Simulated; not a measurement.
**Fe: which magnetic order is lowest**

Does Fe prefer parallel or opposed moments?

Method: PBE; plane-wave spin-polarised DFT, collinear, PAW, self-consistent single point; PAW set soft_1.

The database entry behind the starting cell differs from later determinations by our own check (about 0.2 % short), so it need not match the best structure at ambient conditions.

### 1. Set-up

Symmetry: Im-3m, No. 229, cubic system. The conventional cell has a = 2.860 Å, b = 2.860 Å, c = 2.860 Å, α = 90.00°, β = 90.00°, γ = 90.00°. Nearest to Fe lie 8 Fe at 2.48 Å.

### 2. Start 1: ferro +

A self-consistent run from these starting moments shows which magnetic state they lead to.

All moments start parallel, the simplest order.

File input.yaml:

```yaml
crystal:
  lattice:
    - [-1.43024, 1.43024, 1.43024]
    - [1.43024, -1.43024, 1.43024]
    - [1.43024, 1.43024, -1.43024]
  atoms:
    - { symbol: Fe, position: [0.0, 0.0, 0.0], spin: 2.8 }
magnetization:
  spin_polarized: true
kpoints:
  mp_grid: { grid: [16, 16, 16] }
hamiltonian:
  xc: pbe
  pseudopotentials: { kind: paw, paw: { folder: soft_1 } }
scf:
  occupations: { method: fermi_dirac, width: 0.05 }
  lower_state_search: "off"
checkpoint:
  write: ground.run
  compress: false
  write_wavefunctions: false
  write_every: 100000
output:
  write_density: true
  write_potential: true
  elf: true
  volumetric_format: npy
```

The run is started by

```
dft run input.yaml --threads 4 --pin off --max-ram 8192MiB --backend cpu --events-out ev --progress --plain --runs-dir out
```

Numbers of over 12 decimals in the logs are rounded to 6 here.

Output:

```text
Engine: dft, x86_64-unknown-linux-gnu
Pseudopotentials: kind: paw
Pseudopotential: Fe, paw, valence charge 16, recommended cutoff 420 eV (normal), soft_1/Fe.paw
Functional definition: PBE
  parameter kappa = 0.804
  parameter beta = 0.066725
  exchange = pbe_x(kappa = kappa, mu = beta*pi^2/3)
  correlation = pbe_c(beta = beta)
Crystal: 1 atoms, lattice volume = 11.703 Å³
Basis set: ecut = 420 eV, 225 PW (Γ)
Bands: 14, of which v1, the nominal top of the filled ones, is band 8 counted from 1 (7 counted from 0)
Symmetry: 48 space group operations
Space group: Im-3m (ITA 229), of the structure as read, at distance tolerance 2.3e-5 Å
Magnetic group: BNS 229.140 (UNI 1642), of the structure as read, at distance tolerance 2.3e-5 Å
k-points: 145 of 4096
Non-local potential: Fe, projectors of the file, l = 0: 3, l = 1: 2, l = 2: 3, l = 3: 1
PAW form: soft (Blöchl's): semilocal exchange-correlation on the pseudo side does not see the compensation charge
PAW one-centre angular grid: Fe, 590 points (default); XC on 64 Gauss nodes
Initial density: superposition of atomic densities (chi_scale 0.1, normalization cell)
Starting moments: Σ|m| = 2.8 μB on 1 of 1 site
Initial wavefunctions: pseudopotential atomic-orbital guess
Functional: x = pbe(κ = 0.804, μ = 0.219515), c = pbe(β = 0.066725)
iter 1 solved again at ethr=1.45e-3 eV; its pass at ethr=3.10e-3 eV (dr2=2.32e-1 eV) is discarded
SCF iter   1: F=—  HF=-4480.321013 eV  |F-HF|=—  |Δ(HF+E_count)|=         —  Δρ=5.65e-2 (↑5.65e-2 ↓3.10e-2)  dr2=2.34e-1  dr2_m=1.42e-1  M=2.347 μB ∫|m|=2.366 μB  β_m=0.30  ethr=1.45e-3  ⟨swp⟩=1.0  Hψ=25910  notcnv=0
preconditioner: auto → none  [metal: Δε(μ)=0.027 eV  Ē_g=14.592 eV  σ=0.050 eV  W_gap=0.14  n_scr=0 (ndim 8)  ℏωp=30.7 eV  f_vac=0.000  D(μ)=1.02/eV (n_scr^D=12)]
SCF iter   2: F=—  HF=-4480.370601 eV  |F-HF|=—  |Δ(HF+E_count)|=   4.96e-2  Δρ=2.53e-2 (↑1.82e-2 ↓2.53e-2)  dr2=3.72e-3  dr2_m=4.81e-2  M=2.371 μB ∫|m|=2.405 μB  β_m=0.30  ethr=1.45e-3  ⟨swp⟩=2.5  Hψ=6822  notcnv=0
SCF iter   3: F=—  HF=-4480.415963 eV  |F-HF|=—  |Δ(HF+E_count)|=   4.54e-2  Δρ=1.98e-2 (↑1.98e-2 ↓1.91e-2)  dr2=7.02e-3  dr2_m=3.70e-2  M=2.322 μB ∫|m|=2.376 μB  β_m=0.30  ethr=2.32e-5  ⟨swp⟩=2.4  Hψ=8990  notcnv=0  defer=125
SCF iter   4: F=—  HF=-4480.443280 eV  |F-HF|=—  |Δ(HF+E_count)|=   2.73e-2  Δρ=1.52e-2 (↑1.24e-2 ↓1.52e-2)  dr2=4.62e-3  dr2_m=1.91e-2  M=2.312 μB ∫|m|=2.379 μB  β_m=0.30  ethr=2.32e-5  ⟨swp⟩=2.1  Hψ=7427  notcnv=0  defer=142
SCF iter   5: F=—  HF=-4480.459640 eV  |F-HF|=—  |Δ(HF+E_count)|=   1.64e-2  Δρ=1.11e-2 (↑1.04e-2 ↓1.11e-2)  dr2=1.40e-4  dr2_m=1.24e-2  M=2.291 μB ∫|m|=2.372 μB  β_m=0.30  ethr=2.32e-5  ⟨swp⟩=1.8  Hψ=6031  notcnv=0  defer=164
SCF iter   6: F=—  HF=-4480.469914 eV  |F-HF|=—  |Δ(HF+E_count)|=   1.03e-2  Δρ=8.39e-3 (↑7.92e-3 ↓8.39e-3)  dr2=1.25e-4  dr2_m=7.09e-3  M=2.282 μB ∫|m|=2.371 μB  β_m=0.30  ethr=8.77e-7  ⟨swp⟩=2.0  Hψ=6604  notcnv=0  defer=170
SCF iter   7: F=—  HF=-4480.475714 eV  |F-HF|=—  |Δ(HF+E_count)|=   5.80e-3  Δρ=6.26e-3 (↑6.19e-3 ↓6.26e-3)  dr2=3.22e-6  dr2_m=4.15e-3  M=2.274 μB ∫|m|=2.370 μB  β_m=0.30  ethr=7.80e-7  ⟨swp⟩=2.0  Hψ=6197  notcnv=0  defer=170
Mixer restart at iter 7: flushing history
spin-set hold released at iteration 7 (site moments contracting): the magnetisation degrees of freedom join the quasi-Newton model from the next iteration; the mixer history was flushed
SCF iter   8: F=—  HF=-4480.479125 eV  |F-HF|=—  |Δ(HF+E_count)|=   3.41e-3  Δρ=4.79e-3 (↑4.64e-3 ↓4.79e-3)  dr2=4.10e-6  dr2_m=2.39e-3  M=2.268 μB ∫|m|=2.370 μB  β_m=0.65  ethr=2.01e-8  ⟨swp⟩=2.9  Hψ=6680  notcnv=0  defer=171
SCF iter   9: F=—  HF=-4480.483930 eV  |F-HF|=—  |Δ(HF+E_count)|=   4.81e-3  Δρ=5.82e-4 (↑4.56e-4 ↓5.82e-4)  dr2=5.78e-6  dr2_m=2.57e-5  M=2.248 μB ∫|m|=2.368 μB  β_m=0.82  ethr=2.01e-8  ⟨swp⟩=3.0  Hψ=10087  notcnv=0  defer=171
SCF iter  10: F=—  HF=-4480.483990 eV  |F-HF|=—  |Δ(HF+E_count)|=   5.97e-5  Δρ=3.37e-4 (↑2.67e-4 ↓3.37e-4)  dr2=2.73e-5  dr2_m=4.64e-7  M=2.245 μB ∫|m|=2.367 μB  β_m=0.74  ethr=2.01e-8  ⟨swp⟩=2.0  Hψ=6548  notcnv=0  defer=171
SCF iter  11: F=—  HF=-4480.483992 eV  |F-HF|=—  |Δ(HF+E_count)|=   2.21e-6  Δρ=5.28e-4 (↑5.28e-4 ↓1.51e-4)  dr2=3.31e-5  dr2_m=4.79e-6  M=2.244 μB ∫|m|=2.365 μB  β_m=0.57  ethr=2.01e-8  ⟨swp⟩=2.0  Hψ=6241  notcnv=0  defer=171
SCF iter  12: F=—  HF=-4480.483984 eV  |F-HF|=—  |Δ(HF+E_count)|=   7.81e-6  Δρ=9.13e-5 (↑9.13e-5 ↓7.53e-5)  dr2=2.94e-8  dr2_m=7.38e-7  M=2.244 μB ∫|m|=2.365 μB  β_m=0.78  ethr=6.25e-10  ⟨swp⟩=4.0  Hψ=17816  notcnv=0
SCF iter  13: F=-4480.483985 eV  HF=-4480.483985 eV  |F-HF|=7.46e-10  |Δ(HF+E_count)|=   8.03e-7  Δρ=8.21e-6 (↑4.59e-6 ↓8.21e-6)  dr2=4.54e-9  dr2_m=3.09e-9  M=2.244 μB ∫|m|=2.365 μB  ethr=1.84e-10  ⟨swp⟩=4.0  Hψ=14366  notcnv=0
SCF 1 converged in 13 iterations: F = -4480.483985 eV  dr2 = 4.54e-9
  greatest PAW one-centre occupation: 1.001 electrons in one spin orbital (limit 2), on the Fe atom at site 0 (counted from 0), in its partial waves of l = 1
SCF converged after 13 iterations
Magnetization: 2.2439 μB (9.1219 up, 6.8781 down)
Absolute magnetization: 2.3647 μB (∫|ρ↑−ρ↓|, with the PAW one-centre terms)
Spin contamination: 0.0401 ħ² per cell (⟨S²⟩ above its minimum at these occupations)
Per-site moments (μB) at R_I (Å): [(2.293734, 1.021865)]
Free energy (F): -4480.483985 eV
Harris-Foulkes:  -4480.483985 eV  (|F-HF|=7.46e-10)
Internal energy: -4480.475574 eV  (E = F + TS)
E sigma→0 (E₀):  -4480.479780 eV
Entropy (-TS):   -0.008411 eV (-8.411 meV/atom)
Fermi energy:    17.752111 eV
--- Per-component energies (eV) ---
  E_band       = -223.088371
  E_kinetic    = 329.806824
  E_local      = -2149.490776  (includes V_loc(G=0)·N_el)
  E_nonlocal   = 289.363309
  E_hartree    = 886.994241
  E_xc         = -110.440544
  E_vxc        = -141.854380  (∫ρ·V_xc dr)
  E_paw        = -1381.761963  (= ΣΔE_a)
  E_vpaw       = -324.904774  (= ΣTr[D̂ρ^β])
  E_aug_tail   = -0.001079  (compensation charges beyond the density's cutoff)
  E_ewald      = -2344.945586
  E_smearing   = -0.008411  (= −TS)
  E_closure    = 0.000000  (closes the sum)
  Σ components = -4480.483985   (vs F -4480.483985, Δ=0.00e0)
--- Band table (eV; the first three rows and the last of 290) ---
  k-point 0 ↑: bands = [... 4 lower, 9.3983, 15.4973, 15.4973, 15.4973, 16.6673, 16.6673, 41.8688, 41.8688, ... 2 higher]
  k-point 1 ↑: bands = [... 4 lower, 9.5570, 15.4548, 15.4941, 15.5813, 16.6250, 16.6708, 40.9111, 41.6625, ... 2 higher]
  k-point 2 ↑: bands = [... 4 lower, 10.0212, 15.3351, 15.4683, 15.8252, 16.5346, 16.6820, 38.7034, 40.8966, ... 2 higher]
  k-point 144 ↓: bands = [... 4 lower, 14.9020, 14.9020, 20.0967, 20.0967, 20.0967, 27.6340, 27.6340, 27.6340, ... 2 higher]
```

Run time: 2.9 s. Hardware: 4 threads of Intel Xeon Platinum 8488C (Sapphire Rapids), shared host; peak memory 0.32 GiB; 6.2 s of CPU time.

Site moment by atom:

```
atom  site moment (μB)
 Fe1              2.29
```

The run ends ferromagnetic, with moments up to 2.29 μB.

Spin density in the ac plane of the conventional cell at fractional y = 0.000, with atoms of Fe within 0.2 Å of it.

Values in e/Å³, 14 rows by 14 columns, each cell a mean:
```
4.0 3.0 1.6 0.6 0.2 0.0 0.0 0.0 0.0 0.1 0.2 0.8 1.9 3.3
2.4 1.7 0.8 0.3 0.1 0.0 0.0 0.0 0.0 0.0 0.1 0.4 1.0 1.9
1.0 0.7 0.3 0.1 0.0 0.0 0.0 0.0 0.0 0.0 0.1 0.2 0.4 0.8
0.3 0.2 0.1 0.0 0.0 0.0 0.0 0.0 0.0 0.0 0.0 0.1 0.1 0.2
0.1 0.1 0.0 0.0 0.0 0.0 0.0 0.0 0.0 0.0 0.0 0.0 0.0 0.1
0.0 0.0 0.0 0.0 0.0 0.0 0.0 0.0 0.0 0.0 0.0 0.0 0.0 0.0
0.0 0.0 0.0 0.0 0.0 0.0 0.0 0.0 0.0 0.0 0.0 0.0 0.0 0.0
0.0 0.0 0.0 0.0 0.0 0.0 0.0 0.0 0.0 0.0 0.0 0.0 0.0 0.0
0.1 0.0 0.0 0.0 0.0 0.0 0.0 0.0 0.0 0.0 0.0 0.0 0.0 0.0
0.2 0.1 0.1 0.0 0.0 0.0 0.0 0.0 0.0 0.0 0.0 0.0 0.1 0.2
0.8 0.5 0.2 0.1 0.0 0.0 0.0 0.0 0.0 0.0 0.0 0.1 0.3 0.6
2.1 1.5 0.7 0.2 0.1 0.0 0.0 0.0 0.0 0.0 0.1 0.3 0.8 1.6
3.7 2.8 1.5 0.5 0.1 0.0 0.0 0.0 0.0 0.1 0.2 0.7 1.7 3.0
4.9 3.7 2.1 0.8 0.2 0.1 0.0 0.0 0.0 0.1 0.3 1.0 2.4 4.0
```
Columns run along a (2.9 Å), rows up along c (2.9 Å), edges of the conventional cell, whose origin can differ from the input's. Atoms in or near the plane, at fractional coordinates: Fe at (0.00, 0.00).

Valence density in the ac plane of the conventional cell at fractional y = 0.000, with atoms of Fe within 0.2 Å of it. It is the smooth field of the valence electrons, not physical close to the nuclei.

Ten steps, logarithmic in the rise over the least value, from '_' (0 e/Å³) to '@' (30 e/Å³), each cell a mean:
```
@@%%##==..__________::++##@@
%%##**--..__________..==**##
**++==::____________..::==++
::::....______________....::
____________________________
____________________________
____________________________
____________________________
____________________________
::....__________________....
++==--..____________..::--==
####++--..__________..==**##
@@%%##==..__________::++##%%
@@@@##++::__________::**%%@@
```
Columns run along a (2.9 Å), rows up along c (2.9 Å), edges of the conventional cell, whose origin can differ from the input's. Atoms in or near the plane, at fractional coordinates: Fe at (0.00, 0.00).

ELF in the ac plane of the conventional cell at fractional y = 0.000, with atoms of Fe within 0.2 Å of it. It is the smooth field of the valence electrons, not physical close to the nuclei.

Ten even steps from '_' (0.16) to '@' (0.91), each cell a mean:
```
%%##==::____..::..____::++##
**++--..____..::..____..--++
--::..____..::::::..____..::
________..::::::::..________
______..::::::::::::....____
__....::::::::::::::::::....
..::::::::::::::::::::::::::
....::::::::::::::::::::....
______..::::::::::::::..____
________..::::::::::..______
::....____..::::::..____..::
++==::..____::::..____..--==
%%##==..____..::..____::++##
@@%%++::____....______--**%%
```
Columns run along a (2.9 Å), rows up along c (2.9 Å), edges of the conventional cell, whose origin can differ from the input's. Atoms in or near the plane, at fractional coordinates: Fe at (0.00, 0.00).

### 3. Run 2 (antiferro q=(1/2,1/2,1/2) +−)

Wavevectors q are in fractions of the reciprocal vectors of the first cell as typed.

Now an order with opposed moments, at the same cutoff and smearing.

This order needs a doubled cell of 2 atoms.

input.yaml, the sections that differ from step 2:

```yaml
crystal:
  lattice:
    - [-2.86048, 2.86048, 2.86048]
    - [0.0, 0.0, 2.86048]
    - [0.0, 2.86048, 0.0]
  atoms:
    - { symbol: Fe, position: [0.0, 0.0, 0.0], spin: 2.8 }
    - { symbol: Fe, position: [0.5, 0.0, 0.0], spin: -2.8 }
kpoints:
  mp_grid: { grid: [8, 16, 16] }
# magnetization, hamiltonian, scf, checkpoint: as in step 2
# output: removed
```

Output:

```text
[...]
Crystal: 2 atoms, lattice volume = 23.405 Å³
Basis set: ecut = 420 eV, 461 PW (Γ)
Bands: 23, of which v1, the nominal top of the filled ones, is band 16 counted from 1 (15 counted from 0)
[... 1 set-up line as in the run before ...]
[...]
k-points: 85 of 2048
[...]
Starting moments: Σ|m| = 5.6 μB on 2 of 2 sites
Starting magnetic order: antiferromagnet; a translation exchanges its spin sublattices: spin-degenerate at every k-point
[...]
SCF iter  23: F=-8960.065801 eV  HF=-8960.065801 eV  |F-HF|=6.15e-9  |Δ(HF+E_count)|=   7.87e-7  Δρ=8.68e-6 (↑8.68e-6 ↓8.68e-6)  dr2=3.67e-9  dr2_m=1.11e-8  M=0.000 μB ∫|m|=3.351 μB  ethr=3.13e-10  ⟨swp⟩=3.0  Hψ=4127  notcnv=0
SCF 1 converged in 23 iterations: F = -8960.065801 eV  dr2 = 3.67e-9
[...]
SCF converged after 23 iterations
Magnetization: 0.0000 μB (16.0000 up, 16.0000 down)
Absolute magnetization: 3.3505 μB (∫|ρ↑−ρ↓|, with the PAW one-centre terms)
[...]
Per-site moments (μB) at R_I (Å): [(1.610525, 1.021865), (-1.610525, 1.021865)]
Free energy (F): -8960.065801 eV
[...]
Internal energy: -8960.025937 eV  (E = F + TS)
E sigma→0 (E₀):  -8960.045869 eV
Entropy (-TS):   -0.039863 eV (-19.932 meV/atom)
Fermi energy:    18.026148 eV
[...]
```

Wall time 1.8 s (4 threads); peak memory 0.37 GiB.

Site moment by atom:

```
atom  site moment (μB)
 Fe1              1.61
 Fe2             -1.61
```

The run ends antiferromagnetic, with moments up to 1.61 μB, 451 meV an atom above the first run in free energy.

### 4. Run 3 (antiferro q=(0,0,1/2) +−)

A self-consistent run from these starting moments shows which magnetic state they lead to.

The cell is doubled to 2 atoms to hold this order.

This run holds the same structure in another cell (a 4.954 → 2.477 Å, b 2.860 → 2.477 Å, c 2.860 → 4.954 Å, α 90.0 → 109.5°, β 54.7 → 109.5°, γ 54.7 → 109.5°).

input.yaml, the sections that differ from step 3:

```yaml
crystal:
  lattice:
    - [-1.43024, 1.43024, 1.43024]
    - [1.43024, -1.43024, 1.43024]
    - [2.86048, 2.86048, -2.86048]
  atoms:
    - { symbol: Fe, position: [0.0, 0.0, 0.0], spin: 2.8 }
    - { symbol: Fe, position: [0.0, 0.0, 0.5], spin: -2.8 }
kpoints:
  mp_grid: { grid: [16, 16, 8] }
# magnetization, hamiltonian, scf, checkpoint: as in step 3
```

Output:

```text
[...]
Crystal: 2 atoms, lattice volume = 23.405 Å³
Basis set: ecut = 420 eV, 459 PW (Γ)
Bands: 23, of which v1, the nominal top of the filled ones, is band 16 counted from 1 (15 counted from 0)
Symmetry: 8 space group operations
[...]
k-points: 333 of 2048
[...]
Starting moments: Σ|m| = 5.6 μB on 2 of 2 sites
[...]
SCF iter  17: F=-8960.541933 eV  HF=-8960.541933 eV  |F-HF|=1.27e-9  |Δ(HF+E_count)|=   5.57e-7  Δρ=7.25e-6 (↑7.25e-6 ↓7.25e-6)  dr2=1.03e-8  dr2_m=7.26e-9  M=0.000 μB ∫|m|=4.167 μB  ethr=3.13e-10  ⟨swp⟩=1.5  Hψ=20832  notcnv=0
SCF 1 converged in 17 iterations: F = -8960.541933 eV  dr2 = 1.03e-8
[...]
SCF converged after 17 iterations
Magnetization: 0.0000 μB (16.0000 up, 16.0000 down)
Absolute magnetization: 4.1669 μB (∫|ρ↑−ρ↓|, with the PAW one-centre terms)
[...]
Per-site moments (μB) at R_I (Å): [(2.015210, 1.021865), (-2.015210, 1.021865)]
Free energy (F): -8960.541933 eV
[...]
Internal energy: -8960.514864 eV  (E = F + TS)
E sigma→0 (E₀):  -8960.528398 eV
Entropy (-TS):   -0.027069 eV (-13.535 meV/atom)
Fermi energy:    18.053302 eV
[...]
```

It took 3.8 s on 4 threads; peak memory 0.51 GiB; 13 s of CPU time.

Site moment by atom:

```
atom  site moment (μB)
 Fe1              2.02
 Fe2             -2.02
```

The run ends antiferromagnetic, with moments up to 2.02 μB, 213 meV an atom above the first run in free energy.

### 5. The states side by side

Lowest of the starts tried; no proof of the ground state. Ranking, by row:

```
                 typed order        final state  order kept  energy over the lowest (meV an atom)  energy (meV a magnetic atom)  largest moment (μB)  net moment (μB a cell)  atoms
                     ferro +      ferromagnetic         yes                                     0                             0                2.294                   2.244      1
    antiferro q=(0,0,1/2) +-  antiferromagnetic         yes                                   213                           213                2.015                       0      2
antiferro q=(1/2,1/2,1/2) +-  antiferromagnetic         yes                                 451.1                         451.1                1.611                       0      2
```

### 6. Against a Heisenberg model

Couplings from a run on the lowest state (constrained moments), the nearest shells, then any above a tenth of the largest J:

```
 pair  distance (Å)  mean J (meV)  range within the shell (meV)
Fe–Fe          2.48          12.1                             0
Fe–Fe          2.86          14.1                             0
Fe–Fe          4.05        -0.134                             0
Fe–Fe          4.74         -2.97                             0
Fe–Fe          4.95         0.529                             0
Fe–Fe          5.72         0.198                             0
Fe–Fe          6.23      -0.00165                             0
Fe–Fe          6.40        0.0636                             0
Fe–Fe          7.43         0.895                           2.1
Fe–Fe          9.91         -1.82                             0
```

With E = −Σ J e·e over ordered pairs, summed pair by pair out to 10.21 Å, the orders cost (meV a magnetic atom):

```
                 typed order  self-consistent  from the couplings
                     ferro +              0.0                 0.0
    antiferro q=(0,0,1/2) +-            213.0               156.5
antiferro q=(1/2,1/2,1/2) +-            451.1               130.9
```

### 7. Summary of results

| Quantity | Value |
| --- | --- |
| lowest state found | ferromagnetic (typed ferro +) |
| largest site moment in that state | 2.29 μB |
| net moment a cell in that state | 2.24 μB |
| next state | antiferromagnetic, 213 meV a magnetic atom higher |

Of the runs that finished, the ferromagnetic state from the start «ferro +» lies lowest, with moments up to 2.29 μB, 213 meV a magnetic atom below the next, an antiferromagnetic state. The couplings rank the orders otherwise than the self-consistent runs; why was not tested.

Caveats: Only free energies at a smearing of 0.05 eV are compared; with states at the Fermi level the differences shift at zero width. Only 3 distinct collinear end states were compared; further patterns, canted and longer-period orders are not in the ranking. The cell is a database entry; whether it is the phase that this substance takes at low temperature was not checked, so the results belong to this structure alone. The program's own search for lower states was off in the run that this rests on.

[Logs and program files are shortened in this print: banners, set-up blocks, solver, clock and traceback lines can be left out without a mark of their own.]

[Logs are printed without paths, hosts, clocks, repeated set-up lines and the standing remarks that a program may print on its own settings, such as how far it seeks lower states.]

[Hosts, paths, dates, database ids (printed as entryN), source tags and the programs' standing remarks are cut or masked in the printed files.]

[Where a cell is said to come from a database of computed structures, the database is the Materials Project.]
